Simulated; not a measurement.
**AlH3 (R-3c): Mn_Al, q = +1**

Wanted: the geometry of Mn_Al at charge +1 in AlH3 (R-3c), and the states that it brings. We take a cell of 64 host atoms with 1 Al taken out and 1 Mn put in.

Main program and level: unnamed code; plane-wave PAW DFT, LDA; relaxation and single points of a defect supercell at fixed charge in a uniform background.

In doubt: warnings of the run leave room for a lower electronic state, so energies may not be the lowest and differences between runs may mislead.

## Step 1: The starting structure

The cell holds 64 atoms: 15 Al, 48 H and 1 Mn. Its edges and angles: a = 9.236 Å, b = 9.236 Å, c = 9.236 Å, α = 55.4°, β = 55.4°, γ = 55.4°. It derives from AlH3 (space group R-3c). Nearest the centre at fractional (0.500, 0.500, 0.500): Mn58 at 0.00 Å, H56 at 1.71 Å, H13 at 1.71 Å, H23 at 1.71 Å, H28 at 1.71 Å, H38 at 1.71 Å, H43 at 1.71 Å, H27 at 3.04 Å. The cell carries charge +1.

The host's dielectric constants go in as inputs: (5.15, 5.15, 5.35) for the electrons alone, (11.67, 11.67, 14.54) with the ions, computed on the host (DFPT, LDA).

The cell's shortest repeat is 8.6 Å.

The run is spin-polarised, with the moment locked to 1 μB.

## Step 2: Relaxing the atoms, LDA

Random displacements of about 0.05 Å break the site symmetry at the start, so that the relaxation can reach a distorted minimum if there is one. Forces are taken at the zone centre alone. The cell holds 1 electron fewer than the neutral one, with a uniform background that keeps it neutral on the whole. The electron count is odd, so at least one spin is unpaired; this run locks the moment at 1 μB.

A first try with fixed occupations did not converge (108 cycles in all, 52 s). This run has a Fermi–Dirac width of 0.01 eV.

Contents of qp1_M1.relax_smeared/input.yaml:

```yaml
crystal:
  lattice:
    - [4.29437445, 2.47935828, 7.79164247]
    - [-4.29437445, 2.47935828, 7.79164247]
    - [0.0, -4.95871645, 7.7916425]
  atoms:
    - { symbol: Al, position: [0.25, 0.25, 0.25] }
    - { symbol: Al, position: [0.0, 0.0, 0.0] }
    - { symbol: H, position: [0.20360754, 0.375, 0.04639246] }
    - { symbol: H, position: [0.375, 0.04639246, 0.20360754] }
    - { symbol: H, position: [0.45360754, 0.29639246, 0.125] }
    - { symbol: H, position: [0.125, 0.45360754, 0.29639246] }
    - { symbol: H, position: [0.29639246, 0.125, 0.45360754] }
    - { symbol: H, position: [0.04639246, 0.20360754, 0.375] }
    - { symbol: Al, position: [0.25, 0.25, 0.75] }
    - { symbol: Al, position: [0.0, 0.0, 0.5] }
    - { symbol: H, position: [0.20360754, 0.375, 0.54639246] }
    - { symbol: H, position: [0.375, 0.04639246, 0.70360754] }
    - { symbol: H, position: [0.45360754, 0.29639246, 0.625] }
    - { symbol: H, position: [0.125, 0.45360754, 0.79639246] }
    - { symbol: H, position: [0.29639246, 0.125, 0.95360754] }
    - { symbol: H, position: [0.04639246, 0.20360754, 0.875] }
    - { symbol: Al, position: [0.25, 0.75, 0.25] }
    - { symbol: Al, position: [0.0, 0.5, 0.0] }
    - { symbol: H, position: [0.20360754, 0.875, 0.04639246] }
    - { symbol: H, position: [0.375, 0.54639246, 0.20360754] }
    - { symbol: H, position: [0.45360754, 0.79639246, 0.125] }
    - { symbol: H, position: [0.125, 0.95360754, 0.29639246] }
    - { symbol: H, position: [0.29639246, 0.625, 0.45360754] }
    - { symbol: H, position: [0.04639246, 0.70360754, 0.375] }
    - { symbol: Al, position: [0.25, 0.75, 0.75] }
    - { symbol: Al, position: [0.0, 0.5, 0.5] }
    - { symbol: H, position: [0.20360754, 0.875, 0.54639246] }
    - { symbol: H, position: [0.375, 0.54639246, 0.70360754] }
    - { symbol: H, position: [0.45360754, 0.79639246, 0.625] }
    - { symbol: H, position: [0.125, 0.95360754, 0.79639246] }
    - { symbol: H, position: [0.29639246, 0.625, 0.95360754] }
    - { symbol: H, position: [0.04639246, 0.70360754, 0.875] }
    - { symbol: Al, position: [0.75, 0.25, 0.25] }
    - { symbol: Al, position: [0.5, 0.0, 0.0] }
    - { symbol: H, position: [0.70360754, 0.375, 0.04639246] }
    - { symbol: H, position: [0.875, 0.04639246, 0.20360754] }
    - { symbol: H, position: [0.95360754, 0.29639246, 0.125] }
    - { symbol: H, position: [0.625, 0.45360754, 0.29639246] }
    - { symbol: H, position: [0.79639246, 0.125, 0.45360754] }
    - { symbol: H, position: [0.54639246, 0.20360754, 0.375] }
    - { symbol: Al, position: [0.75, 0.25, 0.75] }
    - { symbol: Al, position: [0.5, 0.0, 0.5] }
    - { symbol: H, position: [0.70360754, 0.375, 0.54639246] }
    - { symbol: H, position: [0.875, 0.04639246, 0.70360754] }
    - { symbol: H, position: [0.95360754, 0.29639246, 0.625] }
    - { symbol: H, position: [0.625, 0.45360754, 0.79639246] }
    - { symbol: H, position: [0.79639246, 0.125, 0.95360754] }
    - { symbol: H, position: [0.54639246, 0.20360754, 0.875] }
    - { symbol: Al, position: [0.75, 0.75, 0.25] }
    - { symbol: Al, position: [0.5, 0.5, 0.0] }
    - { symbol: H, position: [0.70360754, 0.875, 0.04639246] }
    - { symbol: H, position: [0.875, 0.54639246, 0.20360754] }
    - { symbol: H, position: [0.95360754, 0.79639246, 0.125] }
    - { symbol: H, position: [0.625, 0.95360754, 0.29639246] }
    - { symbol: H, position: [0.79639246, 0.625, 0.45360754] }
    - { symbol: H, position: [0.54639246, 0.70360754, 0.375] }
    - { symbol: Al, position: [0.75, 0.75, 0.75] }
    - { symbol: Mn, position: [0.5, 0.5, 0.5], spin: 1.0 }
    - { symbol: H, position: [0.70360754, 0.875, 0.54639246] }
    - { symbol: H, position: [0.875, 0.54639246, 0.70360754] }
    - { symbol: H, position: [0.95360754, 0.79639246, 0.625] }
    - { symbol: H, position: [0.625, 0.95360754, 0.79639246] }
    - { symbol: H, position: [0.79639246, 0.625, 0.95360754] }
    - { symbol: H, position: [0.54639246, 0.70360754, 0.875] }
  host:
    repeats: [2, 2, 2]
    atoms:
      - { symbol: Al, position: [0.5, 0.5, 0.5] }
      - { symbol: Al, position: [0.0, 0.0, 0.0] }
      # ... 6 more atoms of the perfect host
total_charge: 1
basis:
  ecutwfc: 420
  xc_grid: 2
hamiltonian:
  xc: lda
kpoints:
  mp_grid: { grid: [1, 1, 1] }
magnetization:
  spin_polarized: true
  initial_magnetization: 1
  spin_locking: { lock_magnetization: hard }
scf:
  occupations: { method: fermi_dirac, width: 0.01 }
  max_iter: 60
output:
  forces: true
  charged_corrections:
    epsilon: [5.15, 5.15, 5.35]
    static_epsilon: [11.67, 11.67, 14.54]
    defect_position: [0.5, 0.5, 0.5]
relax:
  f_tol: 0.02
  max_steps: 80
  random_displacement: { amplitude: 0.05, seed: 9409 }
checkpoint:
  write: "../qp1_M1.relax_smeared.run"
  compress: false
  write_wavefunctions: true
  write_every: 100000
```

Launch:

```bash
$ dft run input.yaml --threads 2 --pin off --max-ram 3768MiB --backend cpu --events-out ev --progress --plain --runs-dir out
```

Numbers of over 12 decimals in the logs are rounded to 6 here.

The log of the run:

```text
[... repeated set-up lines and file paths are left out, and long positions are rounded to six places ...]
Engine: dft, aarch64-unknown-linux-gnu
Pseudopotentials: kind: paw
Pseudopotential: Al, paw, valence charge 3, recommended cutoff 420 eV (normal), Al.paw
Pseudopotential: H, paw, valence charge 1, recommended cutoff 420 eV (normal), H.paw
Pseudopotential: Mn, paw, valence charge 15, recommended cutoff 420 eV (normal), Mn.paw
Functional definition: SPW92
  exchange = slater_x
  correlation = pw_c
Crystal: 64 atoms, lattice volume = 497.759 Å³
Basis set: ecut = 420 eV, 9777 PW (Γ), exchange–correlation on 128×128×128 points (8 copies of the dense FFT grid, shifted against one another)
Bands: 118, of which v1, the nominal top of the filled ones, is band 54 counted from 1 (53 counted from 0)
Symmetry: 1 space group operations
k-points: 1
Non-local potential: Al, projectors of the file, l = 0: 2, l = 1: 2, l = 2: 1
Non-local potential: H, projectors of the file, l = 0: 2, l = 1: 1
Non-local potential: Mn, projectors of the file, l = 0: 3, l = 1: 2, l = 2: 3, l = 3: 1
PAW form: soft (Blöchl's): semilocal exchange-correlation on the pseudo side does not see the compensation charge
PAW frozen core: Al, regenerated for the run's functional, and the local potential with it (the file was generated under x = pbe(κ = 0.804, μ = 0.219515), c = pbe(β = 0.066725))
PAW frozen core: Mn, regenerated for the run's functional, and the local potential with it (the file was generated under x = pbe(κ = 0.804, μ = 0.219515), c = pbe(β = 0.066725))
PAW one-centre angular grid: Al, 110 points (default); XC on 64 Gauss nodes
PAW one-centre angular grid: H, 110 points (default); XC on 64 Gauss nodes
PAW one-centre angular grid: Mn, 590 points (default); XC on 64 Gauss nodes
Initial density: superposition of atomic densities (chi_scale 0.1, normalization cell, long waves kept (reshape's long-wave potential 0.02 eV rms))
Starting moments: Σ|m| = 1 μB on 1 of 64 sites
Initial wavefunctions: pseudopotential atomic-orbital guess
Functional: x = slater, c = lda
SCF iter   1: F=—  HF=-12294.772594 eV  |F-HF|=—  |Δ(HF+E_count)|=         —  Δρ=4.69e-2 (↑4.60e-2 ↓4.69e-2)  dr2=2.85e1  dr2_m=1.05e0  M=1.000 μB ∫|m|=1.755 μB  β_m=0.30  ethr=3.10e-3  ⟨swp⟩=5.0  Hψ=970  notcnv=0  defer=98
preconditioner: auto → Resta (q_TF=auto, 2.112 Å⁻¹)  ε∞=3.1  [insulator: Δε(μ)=0.603 eV  Ē_g=11.406 eV  σ=0.010 eV  W_gap=1.00  n_scr=70 (ndim 8)  ℏωp=16.6 eV  f_vac=0.000  D(μ)=0.00/eV (n_scr^D=0)  ε∞_Penn≈3.1]
spin=Collinear: Resta preconditioning applied to the charge; magnetization (m = ρ↑ − ρ↓) channel mixes plain (no charge-response kernel on spin).
SCF iter   2: F=—  HF=-12288.515659 eV  |F-HF|=—  |Δ(HF+E_count)|=    6.26e0  Δρ=3.10e-2 (↑3.06e-2 ↓3.10e-2)  dr2=1.33e1  dr2_m=4.55e-1  M=1.000 μB ∫|m|=1.878 μB  β_m=0.56  ethr=3.10e-3  ⟨swp⟩=2.0  Hψ=350  notcnv=0  defer=120
SCF iter   3: F=—  HF=-12285.066539 eV  |F-HF|=—  |Δ(HF+E_count)|=    3.45e0  Δρ=2.08e-2 (↑2.08e-2 ↓1.69e-2)  dr2=6.46e0  dr2_m=7.36e-2  M=1.000 μB ∫|m|=1.916 μB  β_m=0.46  ethr=3.10e-3  ⟨swp⟩=3.0  Hψ=362  notcnv=0  defer=120
SCF iter   4: F=—  HF=-12283.903779 eV  |F-HF|=—  |Δ(HF+E_count)|=    1.16e0  Δρ=2.57e-3 (↑2.57e-3 ↓2.37e-3)  dr2=5.96e-2  dr2_m=5.11e-3  M=1.000 μB ∫|m|=2.056 μB  β_m=0.73  ethr=3.10e-3  ⟨swp⟩=2.0  Hψ=388  notcnv=0  defer=120
SCF iter   5: F=—  HF=-12283.907778 eV  |F-HF|=—  |Δ(HF+E_count)|=         —  Δρ=2.41e-3 (↑2.41e-3 ↓9.45e-4)  dr2=1.76e-2  dr2_m=1.20e-2  M=1.000 μB ∫|m|=2.190 μB  β_m=0.73  ethr=5.57e-5  ⟨swp⟩=4.5  Hψ=399  notcnv=0  defer=108
Mixer restart at iter 5: flushing history
SCF iter   6: F=—  HF=-12283.909601 eV  |F-HF|=—  |Δ(HF+E_count)|=   1.82e-3  Δρ=1.56e-3 (↑1.56e-3 ↓1.40e-3)  dr2=4.52e-2  dr2_m=1.74e-4  M=1.000 μB ∫|m|=2.164 μB  β_m=0.59  ethr=1.65e-5  ⟨swp⟩=3.0  Hψ=377  notcnv=0  defer=108
SCF iter   7: F=—  HF=-12283.907222 eV  |F-HF|=—  |Δ(HF+E_count)|=   2.38e-3  Δρ=1.25e-3 (↑1.25e-3 ↓2.11e-4)  dr2=6.72e-3  dr2_m=2.23e-3  M=1.000 μB ∫|m|=2.205 μB  β_m=0.59  ethr=1.65e-5  ⟨swp⟩=3.0  Hψ=383  notcnv=0  defer=114
SCF iter   8: F=—  HF=-12283.906614 eV  |F-HF|=—  |Δ(HF+E_count)|=   6.08e-4  Δρ=3.83e-4 (↑3.83e-4 ↓1.30e-4)  dr2=4.77e-4  dr2_m=2.79e-4  M=1.000 μB ∫|m|=2.208 μB  β_m=0.72  ethr=6.28e-6  ⟨swp⟩=2.0  Hψ=269  notcnv=0  defer=114
SCF iter   9: F=—  HF=-12283.906576 eV  |F-HF|=—  |Δ(HF+E_count)|=         —  Δρ=8.68e-5 (↑5.93e-5 ↓8.68e-5)  dr2=3.92e-6  dr2_m=2.32e-5  M=1.000 μB ∫|m|=2.206 μB  β_m=1.00  ethr=4.46e-7  ⟨swp⟩=2.0  Hψ=295  notcnv=0  defer=114
Mixer restart at iter 9: flushing history
SCF iter  10: F=—  HF=-12294.310487 eV  |F-HF|=—  |Δ(HF+E_count)|=         —  Δρ=5.00e-2 (↑4.92e-2 ↓5.00e-2)  dr2=5.05e-1  dr2_m=1.11e1  M=1.000 μB ∫|m|=7.507 μB  β_m=1.00  ethr=4.67e-5  ⟨swp⟩=4.5  Hψ=507  notcnv=0  defer=114
Mixer restart at iter 10: flushing history
SCF iter  11: F=—  HF=-12285.318133 eV  |F-HF|=—  |Δ(HF+E_count)|=         —  Δρ=4.42e-2 (↑3.88e-2 ↓4.42e-2)  dr2=1.13e0  dr2_m=7.73e0  M=1.000 μB ∫|m|=2.889 μB  β_m=0.72  ethr=4.67e-5  ⟨swp⟩=4.0  Hψ=498  notcnv=0  defer=114
Mixer restart at iter 11: flushing history
SCF iter  12: F=—  HF=-12284.153176 eV  |F-HF|=—  |Δ(HF+E_count)|=    1.16e0  Δρ=2.37e-2 (↑2.37e-2 ↓1.32e-2)  dr2=6.48e-1  dr2_m=1.54e0  M=1.000 μB ∫|m|=2.346 μB  β_m=0.86  ethr=4.67e-5  ⟨swp⟩=5.0  Hψ=450  notcnv=0  defer=108
SCF iter  13: F=—  HF=-12284.767331 eV  |F-HF|=—  |Δ(HF+E_count)|=         —  Δρ=4.02e-2 (↑4.02e-2 ↓1.34e-2)  dr2=1.43e1  dr2_m=1.22e0  M=1.000 μB ∫|m|=3.316 μB  β_m=0.86  ethr=4.67e-5  ⟨swp⟩=4.0  Hψ=550  notcnv=0  defer=108
Mixer restart at iter 13: flushing history
SCF iter  14: F=—  HF=-12282.146420 eV  |F-HF|=—  |Δ(HF+E_count)|=    2.62e0  Δρ=6.74e-2 (↑6.74e-2 ↓4.01e-2)  dr2=6.79e1  dr2_m=9.25e-1  M=1.000 μB ∫|m|=2.236 μB  β_m=0.58  ethr=4.67e-5  ⟨swp⟩=5.5  Hψ=579  notcnv=0  defer=118  recentre
SCF iter  15: F=—  HF=-12283.995284 eV  |F-HF|=—  |Δ(HF+E_count)|=    1.85e0  Δρ=9.46e-3 (↑9.46e-3 ↓7.59e-3)  dr2=9.05e-2  dr2_m=3.19e-1  M=1.000 μB ∫|m|=2.206 μB  β_m=0.43  ethr=4.67e-5  ⟨swp⟩=4.0  Hψ=654  notcnv=0  defer=108
SCF iter  16: F=—  HF=-12283.998841 eV  |F-HF|=—  |Δ(HF+E_count)|=   3.56e-3  Δρ=9.75e-3 (↑9.75e-3 ↓5.32e-3)  dr2=1.74e-1  dr2_m=2.46e-1  M=1.000 μB ∫|m|=2.172 μB  β_m=0.67  ethr=4.67e-5  ⟨swp⟩=2.5  Hψ=349  notcnv=0  defer=108
SCF iter  17: F=—  HF=-12283.909298 eV  |F-HF|=—  |Δ(HF+E_count)|=   8.95e-2  Δρ=1.26e-3 (↑1.26e-3 ↓1.24e-3)  dr2=9.06e-3  dr2_m=6.02e-3  M=1.000 μB ∫|m|=2.208 μB  β_m=0.60  ethr=4.67e-5  ⟨swp⟩=2.5  Hψ=395  notcnv=0  defer=114
[...]
relax step  12: F+E_penalty+E_count = -12286.07402202 eV  Δ(F+E_penalty+E_count) = +4.739e-3 eV  max|allowed force component| = 3.840e-1 eV/Å  Δτ_max = 0.1797 Å  (7 SCF iters, dr2 threshold 6.67e-5 eV, rejected (line search))
relax step  13: F+E_penalty+E_count = -12286.16114334 eV  Δ(F+E_penalty+E_count) = -8.238e-2 eV  max|allowed force component| = 6.307e-2 eV/Å  Δτ_max = 0.0868 Å  (9 SCF iters, accepted)
relax step  14: F+E_penalty+E_count = -12286.17047972 eV  Δ(F+E_penalty+E_count) = -9.336e-3 eV  max|allowed force component| = 4.902e-2 eV/Å  Δτ_max = 0.0585 Å  (8 SCF iters, accepted)
relax step  15: F+E_penalty+E_count = -12286.17322091 eV  Δ(F+E_penalty+E_count) = -2.741e-3 eV  max|allowed force component| = 2.735e-2 eV/Å  Δτ_max = 0.0149 Å  (8 SCF iters, accepted)
relax step  16: F+E_penalty+E_count = -12286.16966255 eV  Δ(F+E_penalty+E_count) = +3.558e-3 eV  max|allowed force component| = 6.321e-2 eV/Å  Δτ_max = 0.1071 Å  (7 SCF iters, rejected (line search))
SCF iter   1: F=—  HF=-12286.177411 eV  |F-HF|=—  |Δ(HF+E_count)|=         —  Δρ=1.21e-3 (↑1.19e-3 ↓1.21e-3)  dr2=1.37e-2  dr2_m=1.55e-3  M=1.000 μB ∫|m|=1.327 μB  β_m=0.65  ethr=9.39e-5  ⟨swp⟩=5.5  Hψ=658  notcnv=0  defer=107
SCF iter   2: F=—  HF=-12286.174788 eV  |F-HF|=—  |Δ(HF+E_count)|=   2.62e-3  Δρ=4.28e-4 (↑4.27e-4 ↓4.28e-4)  dr2=1.44e-3  dr2_m=2.04e-4  M=1.000 μB ∫|m|=1.328 μB  β_m=0.62  ethr=1.28e-5  ⟨swp⟩=2.0  Hψ=279  notcnv=0  defer=121
SCF iter   3: F=—  HF=-12286.174536 eV  |F-HF|=—  |Δ(HF+E_count)|=   2.52e-4  Δρ=6.91e-5 (↑6.91e-5 ↓6.79e-5)  dr2=4.70e-5  dr2_m=3.92e-6  M=1.000 μB ∫|m|=1.329 μB  β_m=0.71  ethr=1.34e-6  ⟨swp⟩=2.0  Hψ=269  notcnv=0  defer=121
SCF iter   4: F=—  HF=-12286.174533 eV  |F-HF|=—  |Δ(HF+E_count)|=   3.74e-6  Δρ=2.11e-5 (↑2.11e-5 ↓2.09e-5)  dr2=6.96e-6  dr2_m=3.51e-8  M=1.000 μB ∫|m|=1.329 μB  β_m=0.68  ethr=4.39e-8  ⟨swp⟩=2.0  Hψ=343  notcnv=0  defer=121
SCF iter   5: F=—  HF=-12286.174532 eV  |F-HF|=—  |Δ(HF+E_count)|=   7.60e-7  Δρ=1.43e-5 (↑1.43e-5 ↓6.82e-6)  dr2=1.32e-6  dr2_m=1.06e-7  M=1.000 μB ∫|m|=1.329 μB  β_m=0.62  ethr=6.50e-9  ⟨swp⟩=2.0  Hψ=343  notcnv=0  defer=121
SCF iter   6: F=—  HF=-12286.174531 eV  |F-HF|=—  |Δ(HF+E_count)|=   4.30e-7  Δρ=3.85e-6 (↑3.85e-6 ↓2.05e-6)  dr2=7.92e-8  dr2_m=1.52e-8  M=1.000 μB ∫|m|=1.329 μB  β_m=0.78  ethr=1.24e-9  ⟨swp⟩=2.0  Hψ=342  notcnv=0  defer=121
SCF iter   7: F=-12286.174531 eV  HF=-12286.174531 eV  |F-HF|=2.57e-8  |Δ(HF+E_count)|=   3.74e-9  Δρ=1.35e-6 (↑6.11e-7 ↓1.35e-6)  dr2=3.08e-8  dr2_m=9.14e-10  M=1.000 μB ∫|m|=1.329 μB  ethr=7.41e-11  ⟨swp⟩=2.0  Hψ=587  notcnv=0
SCF 17 converged in 7 iterations: F = -12286.174531 eV  dr2 = 3.08e-8
relax step  17: F+E_penalty+E_count = -12286.17453134 eV  Δ(F+E_penalty+E_count) = -1.310e-3 eV  max|allowed force component| = 1.188e-2 eV/Å  Δτ_max = 0.0463 Å  (7 SCF iters, accepted)
NSCF: frozen V_eff on 1 k-points
the band table was solved once a step of the walk had ended and its energy, with any forces and stress, was formed, with the checks that follow a solve (1412 applications of the Hamiltonian). They found nothing against the state; [...]
SCF converged after 7 iterations
Stability checked in part: among states of this total moment the steps that led to this state did not find it unstable. No probe was made; neither looks for a lower state of another moment (fixed_total_moment; see scf.lower_state_search)
Magnetization: 1.0000 μB (54.0000 up, 53.0000 down)
Absolute magnetization: 1.3308 μB (∫|ρ↑−ρ↓|, with the PAW one-centre terms)
Spin contamination: 0.0214 ħ² per cell (⟨S²⟩ above its minimum at these occupations)
Per-site moments (μB) at R_I (Å): [(-0.000386917, 0.711120), (-6.895118601599626e-5, 0.700234), (0.000233202, 0.713270), [... 61 left out ...]
Free energy (F): -12286.174531 eV
Harris-Foulkes:  -12286.174531 eV  (|F-HF|=2.57e-8)
Internal energy: -12286.174531 eV  (E = F + TS)
E sigma→0 (E₀):  -12286.174531 eV
Fermi energy:    3.363077 (↑ 3.496046, ↓ 3.363077) eV
--- Per-component energies (eV) ---
  E_band       = -543.658734
  E_kinetic    = 1318.303133
  E_local      = -4499.843919  (includes V_loc(G=0)·N_el)
  E_nonlocal   = 458.047073
  E_hartree    = 1848.690522
  E_xc         = -1125.397832
  E_vxc        = -1137.257877  (∫ρ·V_xc dr)
  E_paw        = -7909.005502  (= ΣΔE_a)
  E_vpaw       = -380.242749  (= ΣTr[D̂ρ^β])
  E_aug_tail   = -0.058919  (compensation charges beyond the density's cutoff)
  E_ewald      = -2378.128788
  E_core_change = 1.219701  (= ΣΔE_core)
  E_smearing   = -0.000000  (= −TS)
  E_closure    = 0.000000  (closes the sum)
  E_deformation_potential = 11.172947  (in the stress; not in F)
  Σ components = -12286.174531   (vs F -12286.174531, Δ=0.00e0)
--- Forces (eV/Å), atoms counted from 1 ---
  atom   1  Al    -0.00077830    -0.00190249    -0.00122104
  atom   2  Al    -0.00078785    -0.00883126    -0.00280860
  [... 10 atoms left out ...]
  atom  13  H      0.00111327    -0.00324949     0.00334900
  [... 9 atoms left out ...]
  atom  23  H     -0.00097812    -0.00104362     0.00260513
  [... 3 atoms left out ...]
  atom  27  H     -0.00250821     0.00152418     0.00032151
  atom  28  H      0.00528758    -0.00317564    -0.00286811
  [... 9 atoms left out ...]
  atom  38  H      0.00427576     0.00400636    -0.00466949
  atom  39  H      0.00115317     0.00145372    -0.00126616
  [... 3 atoms left out ...]
  atom  43  H      0.00140826    -0.00442501     0.00009810
  [... 8 atoms left out ...]
  atom  52  H     -0.00415054    -0.00455355     0.00110981
  [... 3 atoms left out ...]
  atom  56  H     -0.00224860    -0.00556292    -0.00264161
  [... 1 atom left out ...]
  atom  58  Mn    -0.00145322     0.01187683     0.00405427
  [... 6 atoms left out ...]
  max |Σ_I F_I| component: 1.67e-5 eV/Å
--- Charged-cell corrections in eV (Makov–Payne, q = +1.000 e, ε = [11.670, 11.670, 14.540]) ---
  F (periodic)     = -12286.174531  (uncorrected; the corrections below are reported, never added to it)
  E_corr1          = +0.208954  (monopole, q²α_M/2ε̄L, of the cell on which ε is isotropic)
  F Makov-Payne    = -12285.965577  (F + E_corr1; no measured alignment; for a localised charge, not one spread in a band: unchecked)
  no potential alignment in this run, which stands beside a crystal: run the host's input off dft write-host-input, and read the two finished runs by dft place-levels (neither reads a slab, a wire or a sheet, whose cell leaves a vacuum)
--- Band table (eV) ---
  k-point 0 ↑: bands = ["-75.4822", "-45.0885", "-44.4076", "-44.3762", [... 110 left out ...] "13.2049", "13.3843", "13.4735", "13.5081"]
  k-point 0 ↓: bands = ["-74.4815", "-43.9180", "-43.6445", "-43.4011", [... 110 left out ...] "13.2165", "13.3904", "13.4914", "13.5139"]
--- Relaxed structure (17 steps of the walk, 15 accepted, 0 SCFs on fresh bases) ---
  F+E_penalty+E_count = -12286.17453134 eV   max|allowed force component| = 1.188e-2 eV/Å
  atoms:
    - { symbol: Al, position: [0.249208, 0.259871, 0.246310] }
    - { symbol: Al, position: [-0.019155, 0.011846, -0.006300] }
    [... 10 atoms left out ...]
    - { symbol: H, position: [0.447363, 0.304763, 0.596559] }
    [... 9 atoms left out ...]
    - { symbol: H, position: [0.369912, 0.583306, 0.472440] }
    [... 3 atoms left out ...]
    - { symbol: H, position: [0.214454, 0.883366, 0.537990] }
    - { symbol: H, position: [0.369227, 0.532672, 0.699484] }
    [... 9 atoms left out ...]
    - { symbol: H, position: [0.621086, 0.445673, 0.336451] }
    - { symbol: H, position: [0.798744, 0.101823, 0.464826] }
    [... 3 atoms left out ...]
    - { symbol: H, position: [0.748532, 0.400582, 0.482870] }
    [... 8 atoms left out ...]
    - { symbol: H, position: [0.900833, 0.541760, 0.203816] }
    [... 3 atoms left out ...]
    - { symbol: H, position: [0.552369, 0.643234, 0.416159] }
    [... 1 atom left out ...]
    - { symbol: Mn, position: [0.535862, 0.437646, 0.546705] }
    [... 6 atoms left out ...]
```

It took 2.2 min on 2 threads of Arm Neoverse V2, shared host; peak memory 0.73 GiB.

[end of part 1 of 2]

[Logs are printed without paths, hosts, clocks, repeated set-up lines and the standing remarks that a program may print on its own settings, such as how far it seeks lower states.]

[Hosts, paths, dates, database ids (printed as entryN), source tags and the programs' standing remarks are cut or masked in the printed files.]

[A defect's name tells the site on which it was built; relaxed atoms can leave that site.]

[For some hosts the program warned that the k-mesh of the response run may be too coarse for force constants and the static dielectric constant; such warnings are not shown here.]
